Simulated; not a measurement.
**Be2C: valence-band photoemission**

Wanted: projected DOS of Be2C, weighted into photoemission and X-ray emission spectra, at several levels of theory.

Method: DFT, PBE, plane-wave PAW, default files, scalar-relativistic, in the first sound run; inputs show where later runs differ.

This is a report of a sequence of runs, with most program output left out.

The database entry behind the starting cell differs from later determinations by our own check (0.1 to 0.3 % short, probably kX units), so it need not match the best structure at ambient conditions.

**1. Set-up**

Symmetry: Fm-3m, No. 225, cubic system. The conventional cell has a = 4.330 Å, b = 4.330 Å, c = 4.330 Å, α = 90.00°, β = 90.00°, γ = 90.00°. Nearest to C lie 8 Be at 1.87 Å. Be has 4 C at 1.87 Å nearest. Farther neighbours are not listed.

**2. The base run**

The base run gives the projected DOS, from which the spectra are built. The DOS is taken on a denser mesh than the density.

input.yaml

```yaml
crystal:
  lattice:
    - [0.0, 2.165, 2.165]
    - [2.165, 0.0, 2.165]
    - [2.165, 2.165, 0.0]
  atoms:
    - { symbol: C, position: [0.0, 0.0, 0.0] }
    - { symbol: Be, position: [0.75, 0.75, 0.75] }
    - { symbol: Be, position: [0.25, 0.25, 0.25] }
kpoints:
  mp_grid: { grid: [14, 14, 14] }
  band_path:
    path:
      - [[0.0, 0.0, 0.0], [0.5, 0.0, 0.5], [0.625, 0.25, 0.625]]
      - [[0.375, 0.375, 0.75], [0.0, 0.0, 0.0], [0.5, 0.5, 0.5], [0.5, 0.25, 0.75], [0.5, 0.0, 0.5]]
    npoints: 15
scf:
  occupations: { method: fermi_dirac, width: 0.05 }
  n_extra_bands: 10
hamiltonian:
  xc: pbe
  pseudopotentials: { kind: paw }
output:
  forces: true
  stress: true
  dos:
    projected: true
    de: 0.05
    e_range: [-28, 12]
    nscf_kmesh: { grid: [24, 24, 24] }
  fatbands: true
  write_density: true
  write_potential: true
  elf: true
  volumetric_format: npy
```

Started as:

```bash
$ dft run input.yaml --threads 2 --pin off --max-ram 4096MiB --backend cpu --events-out ev --progress --plain --runs-dir out
```

The job ended after 2.5 s (2 threads of Intel Xeon 6975P-C (Granite Rapids), shared host; peak memory 0.38 GiB; 3.3 s of CPU time).

Numbers from this step:

* free energy: -437.1724 eV
* Fermi energy: 10.18 eV
* gap by band count: 1.170 eV
* symmetry operations: 48
* pressure: -0.2148 GPa
* zero of energy: Fermi level
* share of occupied states in no projected shell: 0.0703 of the occupied states in the window
* DOS at the Fermi level: 0 states/eV/cell
* gap on the path: 1.17 eV

The electronic bands at the labelled points (eV, zero at the Fermi level; v1 is the highest filled band, c1 the lowest empty one):

| point | v4 | v3 | v2 | v1 | c1 | c2 | c3 |
| --- | --- | --- | --- | --- | --- | --- | --- |
| Γ | -15.64 | -0.61 | -0.61 | -0.61 | 3.52 | 3.52 | 3.52 |
| 0.47 of the way | -14.51 | -3.50 | -3.50 | -3.45 | 3.91 | 4.21 | 7.49 |
| X | -12.03 | -7.38 | -5.33 | -5.33 | 0.56 | 5.12 | 12.64 |
| 0.53 of the way | -11.94 | -7.24 | -6.25 | -5.12 | 1.50 | 5.79 | 12.05 |
| U | -11.87 | -7.45 | -6.89 | -4.59 | 2.69 | 7.68 | 10.94 |
| jump to K | -11.87 | -7.45 | -6.89 | -4.59 | 2.69 | 7.68 | 10.94 |
| 0.47 of the way | -14.01 | -6.00 | -4.46 | -1.89 | 5.17 | 5.94 | 7.25 |
| Γ | -15.64 | -0.61 | -0.61 | -0.61 | 3.52 | 3.52 | 3.52 |
| 0.47 of the way | -14.78 | -5.05 | -1.69 | -1.69 | 4.84 | 4.84 | 5.46 |
| L | -12.78 | -9.33 | -2.44 | -2.44 | 4.41 | 4.41 | 6.39 |
| 0.53 of the way | -12.27 | -8.55 | -4.92 | -4.17 | 4.59 | 6.09 | 9.51 |
| W | -11.71 | -6.86 | -6.51 | -6.51 | 5.11 | 7.52 | 8.91 |
| 0.47 of the way | -11.86 | -7.11 | -6.25 | -5.78 | 2.55 | 6.31 | 10.33 |
| X | -12.03 | -7.38 | -5.33 | -5.33 | 0.56 | 5.12 | 12.64 |

Of the projections kept (C s, C p, Be s, not projected), the largest for each band there; the rest of the weight can lie on other orbitals:

| point | v4 | v3 | v2 | v1 | c1 | c2 | c3 |
| --- | --- | --- | --- | --- | --- | --- | --- |
| Γ | Be s 0.68 | C p 0.97 | C p 0.97 | C p 0.97 | not projected 1.00 | not projected 1.00 | not projected 1.00 |
| X | C s 0.92 | C p 0.70 | C p 0.87 | C p 0.87 | not projected 0.94 | Be s 0.98 | not projected 0.88 |
| U | C s 0.91 | C p 0.76 | C p 0.71 | C p 0.87 | not projected 0.83 | Be s 0.53 | not projected 0.71 |
| K | C s 0.91 | C p 0.76 | C p 0.71 | C p 0.87 | not projected 0.83 | Be s 0.53 | not projected 0.71 |
| Γ | Be s 0.68 | C p 0.97 | C p 0.97 | C p 0.97 | not projected 1.00 | not projected 1.00 | not projected 1.00 |
| L | C s 0.68 | C p 0.68 | C p 0.91 | C p 0.91 | not projected 1.00 | not projected 1.00 | Be s 0.67 |

The DOS has structure finer than the step of the table below, so its rows give means over 1 eV, whole bins alone (the curve runs from -17.1 to 12.0 eV). Peaks (eV: height): total -5.2: 1.21, 4.4: 1.74, 6.5: 1.32, 10.0: 1.19; C 2p -7.1: 0.778, -5.2: 0.956, 10.0: 0.127; C 2s -11.9: 1.05, 6.5: 0.169; Be 2s -12.7: 0.247, -7.1: 0.208, 6.5: 0.409; Be 2p* 4.4: 1.50, 10.0: 0.772.

* holds the states left over by the projection beside any projected weight of its own. Table of DOS by E, zero at the Fermi level; means over each step; values in states/eV/cell:

| E (eV) | total | C 2p | C 2s | Be 2s | Be 2p* |
| --- | --- | --- | --- | --- | --- |
| -16 | 0.00872 | 5.4e-5 | 0.00282 | 0.00581 | 0 |
| -15 | 0.205 | 0.00694 | 0.0762 | 0.120 | 0 |
| -14 | 0.378 | 0.0225 | 0.178 | 0.173 | 0 |
| -13 | 0.696 | 0.0318 | 0.441 | 0.208 | 0 |
| -12 | 0.712 | 0.0121 | 0.589 | 0.0797 | 0.0105 |
| -11 | 0 | 0 | 0 | 0 | 0 |
| -10 | 0 | 0 | 0 | 0 | 0 |
| -9 | 0.206 | 0.141 | 0.00527 | 0.0525 | 0.00765 |
| -8 | 0.631 | 0.439 | 0.0371 | 0.111 | 0.0435 |
| -7 | 0.718 | 0.501 | 0.0588 | 0.114 | 0.0446 |
| -6 | 0.825 | 0.611 | 0.0448 | 0.104 | 0.0645 |
| -5 | 1.13 | 0.897 | 0.0354 | 0.0757 | 0.121 |
| -4 | 1.000 | 0.817 | 0.0251 | 0.0380 | 0.120 |
| -3 | 0.856 | 0.727 | 0.0155 | 0.0158 | 0.0979 |
| -2 | 0.477 | 0.420 | 0.00742 | 0.00480 | 0.0445 |
| -1 | 0.157 | 0.145 | 0.00171 | 6.8e-4 | 0.00950 |
| 0 | 2.3e-5 | 0 | 1.4e-6 | 0 | 2.2e-5 |
| 1 | 0.0546 | 0.00125 | 0.00354 | 0.00145 | 0.0484 |
| 2 | 0.151 | 0.00636 | 0.00998 | 0.00939 | 0.125 |
| 3 | 0.304 | 0.0152 | 0.0186 | 0.0296 | 0.240 |
| 4 | 0.964 | 0.0433 | 0.0287 | 0.0959 | 0.796 |
| 5 | 1.17 | 0.0559 | 0.0284 | 0.183 | 0.905 |
| 6 | 1.06 | 0.0459 | 0.0876 | 0.301 | 0.623 |
| 7 | 1.17 | 0.0778 | 0.108 | 0.347 | 0.637 |
| 8 | 0.932 | 0.0877 | 0.0442 | 0.264 | 0.536 |
| 9 | 0.989 | 0.108 | 0.0240 | 0.252 | 0.605 |
| 10 | 1.02 | 0.109 | 0.0272 | 0.210 | 0.672 |
| 11 | 0.816 | 0.0900 | 0.0199 | 0.144 | 0.563 |

Sums over each group's atoms; a table of it gives point samples, which can step over narrow peaks. Table of DOS of the group by E, zero at the Fermi level; values in states/eV:

| E (eV) | C1: C 2p | C1: C 2s | Be2: Be 2s |
| --- | --- | --- | --- |
| -16 | 0 | 0 | 0 |
| -15 | 0.00664 | 0.0764 | 0.125 |
| -14 | 0.0226 | 0.175 | 0.174 |
| -13 | 0.0331 | 0.415 | 0.208 |
| -12 | 0.0117 | 0.877 | 0.0753 |
| -11 | 0 | 0 | 0 |
| -10 | 0 | 0 | 0 |
| -9 | 0.153 | 0.00413 | 0.0600 |
| -8 | 0.460 | 0.0378 | 0.117 |
| -7 | 0.519 | 0.0646 | 0.124 |
| -6 | 0.607 | 0.0446 | 0.106 |
| -5 | 0.917 | 0.0352 | 0.0749 |
| -4 | 0.818 | 0.0253 | 0.0375 |
| -3 | 0.727 | 0.0154 | 0.0154 |
| -2 | 0.401 | 0.00735 | 0.00458 |
| -1 | 0.157 | 0.00157 | 5.1e-4 |
| 0 | 0 | 0 | 0 |
| 1 | 0.00108 | 0.00371 | 0.00122 |
| 2 | 0.00625 | 0.00990 | 0.00893 |
| 3 | 0.0148 | 0.0185 | 0.0291 |
| 4 | 0.0382 | 0.0303 | 0.0994 |
| 5 | 0.0486 | 0.0217 | 0.174 |
| 6 | 0.0415 | 0.0679 | 0.281 |
| 7 | 0.0782 | 0.104 | 0.341 |
| 8 | 0.0848 | 0.0421 | 0.248 |
| 9 | 0.107 | 0.0242 | 0.251 |
| 10 | 0.119 | 0.0345 | 0.232 |
| 11 | 0.0894 | 0.0197 | 0.143 |

This run's widths, added to any smearing of the DOS itself: Gaussian 0.3 eV, Lorentzian 0.05 eV plus 0.08 an eV of depth. The intensity by binding energy, zero at the Fermi level; values in % of the maximum within 13 eV:

| binding energy (eV) | 21.2 eV | 40.8 eV | 1486.7 eV | 2984.3 eV | 5950 eV |
| --- | --- | --- | --- | --- | --- |
| -1.0 | 1.29 | 1.42 | 0.428 | 0.405 | 0.396 |
| -0.5 | 1.66 | 1.79 | 0.483 | 0.454 | 0.443 |
| 0.0 | 2.30 | 2.43 | 0.559 | 0.520 | 0.505 |
| 0.5 | 5.14 | 5.24 | 0.738 | 0.654 | 0.624 |
| 1.0 | 21.2 | 21.0 | 1.60 | 1.26 | 1.15 |
| 1.5 | 34.9 | 34.5 | 2.66 | 2.11 | 1.92 |
| 2.0 | 50.6 | 50.0 | 3.89 | 3.10 | 2.82 |
| 2.5 | 73.2 | 72.1 | 5.48 | 4.33 | 3.93 |
| 3.0 | 83.9 | 82.8 | 6.95 | 5.62 | 5.15 |
| 3.5 | 89.3 | 88.3 | 8.41 | 6.98 | 6.46 |
| 4.0 | 94.2 | 93.4 | 10.00 | 8.46 | 7.90 |
| 4.5 | 98.3 | 97.9 | 11.7 | 10.0 | 9.40 |
| 5.0 | 99.7 | 99.8 | 13.3 | 11.6 | 10.9 |
| 5.5 | 88.8 | 89.8 | 14.5 | 12.9 | 12.3 |
| 6.0 | 73.0 | 74.9 | 15.3 | 13.9 | 13.4 |
| 6.5 | 61.7 | 64.2 | 16.0 | 14.9 | 14.4 |
| 7.0 | 60.3 | 63.3 | 17.3 | 16.2 | 15.7 |
| 7.5 | 59.3 | 62.3 | 16.5 | 15.4 | 14.9 |
| 8.0 | 49.1 | 51.7 | 13.6 | 12.6 | 12.2 |
| 8.5 | 34.3 | 36.6 | 10.2 | 9.46 | 9.12 |
| 9.0 | 20.4 | 22.7 | 7.82 | 7.37 | 7.16 |
| 9.5 | 9.49 | 12.2 | 7.03 | 6.83 | 6.73 |
| 10.0 | 4.88 | 8.51 | 8.46 | 8.36 | 8.31 |
| 10.5 | 3.13 | 8.69 | 12.5 | 12.4 | 12.4 |
| 11.0 | 2.24 | 12.2 | 22.1 | 22.1 | 22.1 |
| 11.5 | - | 23.2 | 48.1 | 48.1 | 48.1 |
| 12.0 | - | 42.0 | 90.0 | 90.1 | 90.2 |
| 12.5 | - | 47.3 | 98.1 | 98.1 | 98.0 |
| 13.0 | - | 40.8 | 80.2 | 80.0 | 79.9 |
| 13.5 | - | 32.1 | 59.5 | 59.2 | 59.0 |
| 14.0 | - | 24.9 | 43.9 | 43.6 | 43.4 |
| 14.5 | - | 18.9 | 32.1 | 31.8 | 31.6 |
| 15.0 | - | 13.5 | 22.4 | 22.1 | 22.0 |
| 15.5 | - | 8.68 | 14.2 | 14.0 | 13.9 |
| 16.0 | - | 5.24 | 8.53 | 8.44 | 8.38 |
| 16.5 | - | 3.42 | 5.51 | 5.46 | 5.42 |
| 17.0 | - | 2.45 | 3.91 | 3.87 | 3.85 |

Maxima picked by a test of local sharpness, so broad peaks and shoulders can be missing; peaks within 0.45 eV of a curve's cut are left out. Valence peaks, by row:

| photon energy (eV) | binding energy (eV) | height (% of the maximum within 13 eV) | main shell | its share (%) |
| --- | --- | --- | --- | --- |
| 21.2 | 7.2 | 61.92 | C 2p | 89.4 |
| 21.2 | 4.9 | 100 | C 2p | 94.05 |
| 40.8 | 12.4 | 47.6 | C 2s | 81.45 |
| 40.8 | 7.2 | 65.02 | C 2p | 83.48 |
| 40.8 | 4.95 | 100 | C 2p | 92.07 |
| 1487 | 12.35 | 100 | C 2s | 96.09 |
| 1487 | 7.15 | 17.55 | C 2s | 71.36 |
| 2984 | 12.35 | 100 | C 2s | 96.56 |
| 2984 | 7.15 | 16.35 | C 2s | 76.95 |
| 5950 | 12.35 | 100 | C 2s | 96.86 |
| 5950 | 7.15 | 15.83 | C 2s | 79.76 |

Shapes are the site's partial DOS without matrix elements, which overweights lines from ligand s bands. Table of intensity, C K by emission energy less the core level's binding energy, zero at the Fermi level; read off at these points:

emission energy less the core level's binding energy (eV), intensity, C K (% of the unpolarised maximum) and a bar:
```
   -17.00        0.5 
   -16.50        0.6 
   -16.00        0.8 
   -15.50        1.1 
   -15.00        1.5 
   -14.50        2.1 
   -14.00        2.8 #
   -13.50        3.3 #
   -13.00        3.6 #
   -12.50        3.4 #
   -12.00        2.9 #
   -11.50        2.5 #
   -11.00        2.7 #
   -10.50        3.4 #
   -10.00        5.1 #
    -9.50        9.5 ###
    -9.00       19.6 ######
    -8.50       32.6 ##########
    -8.00       46.6 ##############
    -7.50       56.5 #################
    -7.00       57.7 #################
    -6.50       59.8 ##################
    -6.00       71.5 #####################
    -5.50       87.8 ##########################
    -5.00       99.5 ##############################
    -4.82      100.0 ##############################
    -4.50       98.9 ##############################
    -4.00       95.3 #############################
    -3.50       90.9 ###########################
    -3.00       85.9 ##########################
    -2.50       75.1 #######################
    -2.00       52.6 ################
    -1.50       36.4 ###########
    -1.00       22.3 #######
    -0.50        6.0 ##
     0.00        2.7 #
     0.50        1.9 
     1.00        1.5
```

Window up to 12.0 eV. Shell moments, by row:

| element | shell | occupied states an atom | centre of occupied part (eV) | rms width of occupied part (eV) | centre up to the window's top (eV) | rms width up to the window's top (eV) |
| --- | --- | --- | --- | --- | --- | --- |
| C | 2s | 1.519 | -11.76 | 2.687 | -7.823 | 8.02 |
| C | 2p | 4.774 | -5.002 | 2.216 | -3.31 | 4.966 |
| Be | 2s | 0.5519 | -10.3 | 3.756 | 1.123 | 9.109 |
| Be | 2p* | 0.2814 | -4.824 | 2 | 6.144 | 4.281 |

The broadened DOS, unweighted empty DOS by E, zero at the Fermi level; read off at these points:

| E (eV) | broadened DOS, unweighted empty DOS (states/eV/cell) |
| --- | --- |
| 0.00 | 5.7e-5 |
| 0.50 | 0.00946 |
| 1.00 | 0.0565 |
| 1.50 | 0.102 |
| 2.00 | 0.150 |
| 2.50 | 0.212 |
| 3.00 | 0.300 |
| 3.50 | 0.471 |
| 4.00 | 0.910 |
| 4.50 | 1.48 |
| 5.00 | 1.10 |
| 5.50 | 0.988 |
| 6.00 | 1.02 |
| 6.50 | 1.24 |
| 6.58 | 1.25 |
| 7.00 | 1.17 |
| 7.50 | 1.05 |
| 8.00 | 0.907 |
| 8.50 | 0.917 |
| 9.00 | 0.990 |
| 9.50 | 1.02 |
| 10.00 | 1.06 |
| 10.50 | 0.862 |
| 11.00 | 0.814 |

ELF in the ac plane of a cell with a along [110], b along [-110] and c along [001] of the cube at fractional y = 0.000, with atoms of C and Be within 0.2 Å of it. It is the smooth field of the valence electrons, not physical close to the nuclei.

Ten even steps from '_' (0.00) to '@' (0.80), each cell a mean:
```
==%%@@##==##@@##==**@@@@++++@@@@++
@@@@@@==..==@@@@%%@@@@##::::##@@@@
%%%%++..__..**%%%%%%##--____--##%%
==--::______::======--..____..--==
......::::::..........::::::::....
____::--==--::______..--====--..__
__..::------::..____..::----::..__
::::..........::::::::........::::
**++--______--++****++..____..++**
@@@@##::__::##@@@@@@%%++____++@@@@
##@@@@**--**@@@@##%%@@%%--==%%@@%%
..##@@##++##@@##..==@@@@++**@@@@--
```
Columns run along a (6.1 Å), rows up along c (4.3 Å), edges of the conventional cell, whose origin can differ from the input's. Atoms in or near the plane, at fractional coordinates: C at (0.00, 0.00), C at (0.50, 0.00), Be at (0.25, 0.75), Be at (0.75, 0.75), Be at (0.25, 0.25), Be at (0.75, 0.25).

Valence density in the ac plane of a cell with a along [110], b along [-110] and c along [001] of the cube at fractional y = 0.000, with atoms of C and Be within 0.2 Å of it. It is the smooth field of the valence electrons, not physical close to the nuclei.

Ten even steps from '_' (0.1 e/Å³) to '@' (1.8 e/Å³), each cell a mean:
```
@@##--......--##@@%%++::....::++@@
++==::..__..::==++++--::....::--++
::::..______..::::::....____....::
__________________________________
________..______________....______
________..______________....______
________..______________....______
__________________________________
......______..........________....
----::..__..::------::..____..::--
##++--......--**%%##==::....::==##
@@%%==......==%%@@@@**::....::**@@
```
Columns run along a (6.1 Å), rows up along c (4.3 Å), edges of the conventional cell, whose origin can differ from the input's. Atoms in or near the plane, at fractional coordinates: C at (0.00, 0.00), C at (0.50, 0.00), Be at (0.25, 0.75), Be at (0.75, 0.75), Be at (0.25, 0.25), Be at (0.75, 0.25).

Electrostatic potential energy in the ac plane of a cell with a along [110], b along [-110] and c along [001] of the cube at fractional y = 0.000, with atoms of C and Be within 0.2 Å of it. With pseudopotentials it is smooth inside the atoms' cores, unlike the true potential.

Ten even steps from '_' (-48 eV) to '@' (11 eV), each cell a mean:
```
__==%%%%%%%%%%==__..##@@%%%%@@**..
**%%%%**==**%%%%**##%%##==++##%%##
@@@@##--..--##@@@@@@%%++....++%%@@
@@@@%%==::==%%@@@@@@@@**::::**@@@@
@@@@@@##**##@@@@@@@@@@%%****%%@@@@
@@@@@@@@@@@@@@@@@@@@@@@@@@@@@@@@@@
@@@@@@%%%%%%@@@@@@@@@@@@%%%%@@@@@@
@@@@%%**==**%%@@@@@@@@##====##@@@@
@@@@##--..--##@@@@@@%%++....++@@@@
%%@@%%==::==%%@@%%%%%%**::::**%%%%
--**%%##**##%%**--==%%%%****%%%%==
__--%%@@@@@@%%::____**@@@@@@@@**__
```
Columns run along a (6.1 Å; values clipped at the 3rd and 97th percentile), rows up along c (4.3 Å), edges of the conventional cell, whose origin can differ from the input's. Atoms in or near the plane, at fractional coordinates: C at (0.00, 0.00), C at (0.50, 0.00), Be at (0.25, 0.75), Be at (0.75, 0.75), Be at (0.25, 0.25), Be at (0.75, 0.25).

The spectra weight each projected shell by its atomic cross section (Dirac–Hartree–Slater) and angular factor, for linear light with the analyser at 0° from the polarisation. Broadening, on top of any smearing of the DOS itself: a Gaussian of 0.3 eV and a Lorentzian of 0.05 eV plus 0.08 times the binding energy (full widths), Fermi edge at 300 K. Curves are cut 10 eV under the photon energy, above any shell that the free atom's threshold puts out of reach, or at the lower edge of the window: 11.2 eV at 21.2 eV, 17.1 eV at 40.8 eV, 17.1 eV at 1486.7 eV, 17.1 eV at 2984.3 eV and 17.1 eV at 5950 eV. A star in tables and legends marks shells that hold the states left over by the projection (7.0 % of the filled ones), a stand-in for orbitals that the files don't project on. Dipole terms alone, which is rough above 3 keV; no background, satellites or final-state effects.

How the area divides among the shells (%):

| shell | 21.2 eV | 40.8 eV | 1486.7 eV | 2984.3 eV | 5950 eV |
| --- | --- | --- | --- | --- | --- |
| C 2s | 1.3 | 18.5 | 86.9 | 89.9 | 91.3 |
| C 2p | 93.4 | 73.6 | 3.8 | 1.6 | 0.8 |
| Be 2s | 3.4 | 7.1 | 9.2 | 8.5 | 7.8 |
| Be 2p* | 2.0 | 0.8 | 0.0 | 0.0 | 0.0 |

Cross sections used, in Mb an electron:

| shell | 21.2 eV | 40.8 eV | 1486.7 eV | 2984.3 eV | 5950 eV |
| --- | --- | --- | --- | --- | --- |
| C 2s | 0.58 | 0.56 | 3.1e-4 | 4.2e-5 | 5.1e-6 |
| C 2p | 2.7 | 0.84 | 9.8e-6 | 6.3e-7 | 4.0e-8 |
| Be 2s | 0.70 | 0.29 | 4.6e-5 | 5.4e-6 | 6.0e-7 |
| Be 2p* | 0.45 | 0.080 | 3.4e-7 | 2.0e-8 | 1.1e-9 |

At this level the gap is 1.17 eV on the path.

[end of part 1 of 2]

[Logs are printed without paths, hosts, clocks, repeated set-up lines and the standing remarks that a program may print on its own settings, such as how far it seeks lower states.]

[Hosts, paths, dates, database ids (printed as entryN), source tags and the programs' standing remarks are cut or masked in the printed files.]

[Maps of the electrostatic potential energy from the program leave out the sawtooth potential of an applied field or a dipole correction, so their vacuum need not be flat; work functions include it.]

[Peak lists hold at most the 14 tallest peaks of each spectrum; further lines can be left out.]
